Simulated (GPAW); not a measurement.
**A GW chain in GPAW: SrAlSiH (P3m1)**

How does a plane-wave GW calculation on SrAlSiH (P3m1) run from the first input to the gap?

Method: LDA and many-body steps on it, plane waves, in GPAW 26.7.0.

Report form: the programs' logs are mostly left out.

### 1. Starting point

It takes space group P3m1 (No. 156, trigonal). Conventional cell: a = 4.229 Å, b = 4.229 Å, c = 4.965 Å, α = 90.00°, β = 90.00°, γ = 120.00°. Nearest to Sr lie 3 H at 2.50 Å and 3 Si at 3.29 Å. Al has 1 H at 1.75 Å and 3 Si at 2.49 Å nearest. Nearest to Si lie 3 Al at 2.49 Å and 3 Sr at 3.29 Å and 3 H at 3.30 Å. H has 1 Al at 1.75 Å and 3 Sr at 2.50 Å nearest. Farther neighbours are not listed.

The cell and positions are those that the Materials Project relaxed with its own functionals (PBE, PBE+U or r2SCAN), kept fixed.

### 2. Ground state

This step: GPAW 26.7.0; DFT, LDA, plane waves, PAW.

The ground-state density comes first.

Contents of run.py:

```python
import json
import numpy as np
from gpaw.mpi import world
from ase import Atoms
from gpaw import GPAW, PW, FermiDirac

atoms = Atoms(['Sr', 'Al', 'Si', 'H'],
    cell=[[4.2293907080, 0.0000000000, 0.0000000000],
      [-2.1146953540, 3.6627597956, 0.0000000000],
      [0.0000000000, 0.0000000000, 4.9647840000]],
    scaled_positions=[[0.0000000000, 0.0000000000, 0.0001850000],
      [0.6666666667, 0.3333333333, 0.4604260000],
      [0.3333333333, 0.6666666667, 0.5547350000],
      [0.6666666667, 0.3333333333, 0.1076540000]],
    pbc=(True, True, True))
calc = GPAW(mode=PW(600),
    xc='LDA',
    kpts={'size': (6, 6, 6), 'gamma': True},
    occupations=FermiDirac(0.001),
    nbands=-8,
    convergence={'density': 1e-6, 'bands': -3},
    maxiter=100,
    txt='gs.txt')
atoms.calc = calc
res = {'energy': atoms.get_potential_energy()}
kpts = calc.get_ibz_k_points()
res['kpts'] = kpts
res['eigenvalues'] = [calc.get_eigenvalues(kpt=k) for k in range(len(kpts))]
res['n_electrons'] = calc.get_number_of_electrons()
calc.write('gs.gpw')

if world.rank == 0:
    with open('result.json', 'w') as f:
        json.dump(res, f, default=lambda x: x.tolist())
```

Launch:

```
> mpirun -n 4 gpaw python run.py
```

Wall time 7.8 s (4 MPI ranks of Arm Neoverse V2, shared host); peak memory 0.71 GiB; 31 s of CPU time.

This step gave:

```yaml
total_energy: -17.48 eV
gap: 0.5399 eV
k_of_the_valence_top: 0, 0, 0.5
k_of_the_conduction_bottom: 0.5, 0.5, 0
least_direct_gap: 1.228 eV
```

The gap is indirect, with the least direct gap 0.69 eV higher.

### 3. Empty states on the mesh, 3×3×2 mesh, 268 bands

The sums over transitions need many empty states on a uniform mesh; this step solves for them.

Contents of run.py:

```python
import json
import numpy as np
from gpaw.mpi import world
from gpaw import GPAW

calc = GPAW('gs.gpw').fixed_density(kpts={'size': (3, 3, 2), 'gamma': True},
    parallel={'domain': 1, 'band': 1},
    txt='nscf.txt')
calc.diagonalize_full_hamiltonian(nbands=268)
calc.write('full.gpw', mode='all')
res = {}
kpts = calc.get_ibz_k_points()
res['kpts'] = kpts
res['eigenvalues'] = [calc.get_eigenvalues(kpt=k) for k in range(len(kpts))]
res['n_electrons'] = calc.get_number_of_electrons()

if world.rank == 0:
    with open('result.json', 'w') as f:
        json.dump(res, f, default=lambda x: x.tolist())
```

Launch:

```
> mpirun -n 4 gpaw python run.py
```

It took 30 s on 4 MPI ranks; peak memory 2.4 GiB.

Numbers from this step:

```
gap                                                           : 0.9054 eV
k of the valence top                                          : 0, 0, 0.5
k of the conduction bottom                                    : 0.3333, 0, 0
least direct gap                                              : 1.727 eV
k points computed                                             : 6
lowest point of the top converged band, above the valence top : 117.5008 eV
```

On this mesh the gap is 0.905 eV. The earlier step found 0.540 eV, so this mesh misses an edge.

### 4. Screening and self-energy, 3×3×2 mesh, 120 bands, screening to 78 eV

G0W0 replaces the xc potential by the self-energy, built once from these orbitals. Only a window of levels is corrected, while the sums run over the empty bands that the input names.

This step: G0W0 on LDA, plane waves, PAW.

Contents of run.py:

```python
import json
import numpy as np
from gpaw.mpi import world
from gpaw.response.g0w0 import G0W0

gw = G0W0('full.gpw',
    filename='gw',
    kpts=[0, 1, 2, 4],
    bands=(7, 11),
    ecut=78,
    nbands=120,
    integrate_gamma='WS',
    ppa=True)
gw.calculate()
res = {mode: {k: v for k, v in r.items() if k != 'sigma_eskwn'}
       for mode, r in gw.all_results.items()}

if world.rank == 0:
    with open('result.json', 'w') as f:
        json.dump(res, f, default=lambda x: x.tolist())
```

Launch:

```
> mpirun -n 4 gpaw python run.py
```

The job ended after 14 s (4 MPI ranks; peak memory 1.4 GiB).

This step gave:

```
G0W0 gap on the mesh                         : 1.494 eV
least direct G0W0 gap on the computed points : 2.185 eV
Z at the valence top                         : 0.7710
Z at the conduction bottom                   : 0.7811
starting gap on the mesh                     : 0.9054 eV
k of the valence top                         : 0, 0, 0.5
k of the conduction bottom                   : 0.3333, 0, 0
```

The gap on the mesh goes from 0.91 eV to 1.49 eV, a correction of +0.59 eV. The start differs from the 0.54 eV found before because the two sample other k points.

Limits: finite bands, cutoff and mesh; no spin-orbit coupling; coarse k mesh. v1 is the top filled band, c1 the lowest empty one. The levels before and after the correction (eV, zero at the valence-band top of each column):

|  | conduction bottom | valence top |
| --- | --- | --- |
| Kohn-Sham | 0.91 | 0.00 |
| G0W0 | 1.49 | 0.00 |

|  | level | energy (eV) |
| --- | --- | --- |
| Kohn-Sham | (0 0 0.5) v2 | -0.280 |
| Kohn-Sham | (0 0 0.5) v1 | 0.000 |
| Kohn-Sham | (0 0 0.5) c1-c2 | 1.735 |
| Kohn-Sham | (0.333 0 0) v2 | -1.326 |
| Kohn-Sham | (0.333 0 0) v1 | -0.932 |
| Kohn-Sham | (0.333 0 0) c1 | 0.905 |
| Kohn-Sham | (0.333 0 0) c2 | 2.199 |
| G0W0 | (0 0 0.5) v2 | -0.255 |
| G0W0 | (0 0 0.5) v1 | 0.000 |
| G0W0 | (0 0 0.5) c1-c2 | 2.520 |
| G0W0 | (0.333 0 0) v2 | -1.343 |
| G0W0 | (0.333 0 0) v1 | -0.830 |
| G0W0 | (0.333 0 0) c1 | 1.494 |
| G0W0 | (0.333 0 0) c2 | 2.799 |

### 5. Where the time went

Times are wall times on 4 MPI ranks of Arm Neoverse V2, shared host, good to a factor of about two.

```
                     step   time  share  memory (GiB)
             ground state  7.8 s   15 %          0.71
 empty states on the mesh   30 s   58 %           2.4
screening and self-energy   14 s   26 %           1.4
```

### 6. What came out

```json
{
  "LDA gap": "0.54 eV, indirect",
  "G0W0 gap on the mesh": "1.49 eV",
  "G0W0 gap over the zone (rigid shift)": "1.13 eV",
  "GW settings": "3×3×2 mesh, 120 bands, screening to 78 eV, Godby-Needs plasmon pole",
  "known limits": "not at the basis limit; no spin-orbit coupling; coarse k mesh"
}
```

G0W0 moves the gap on the mesh from 0.91 eV to 1.49 eV (+0.59 eV), with Z of 0.77 and 0.78 at the edges. The mesh misses the band edges by 0.37 eV in all; a rigid shift gives 1.13 eV for the zone. The dearest step here is «empty states on the mesh». Bands and cutoff are finite, so the gap is not at the basis limit. The miss can reach some tenths of an eV and take either sign; the mesh is an error of its own. These stock PAW sets were not made for GW. A denser mesh or path gives a starting gap of 0.54 eV: the GW mesh misses a band edge, so its gaps are not the fundamental one. The 3×3×2 mesh is coarse for this cell, which bears on the long-range parts of exchange and screening. The many-body steps are scalar-relativistic: spin-orbit coupling is not in them.

[Paths, hosts, dates, memory and timing lines, banners, echoed tables and standing remarks are left out of the program output.]

[Logs are printed without paths, hosts, clocks, repeated set-up lines and the standing remarks that a program may print on its own settings, such as how far it seeks lower states.]

[Runs of the session that timed out or met a known fault of the program may be left out.]

[Hosts, paths, dates, database ids (printed as entryN), source tags and the programs' standing remarks are cut or masked in the printed files.]
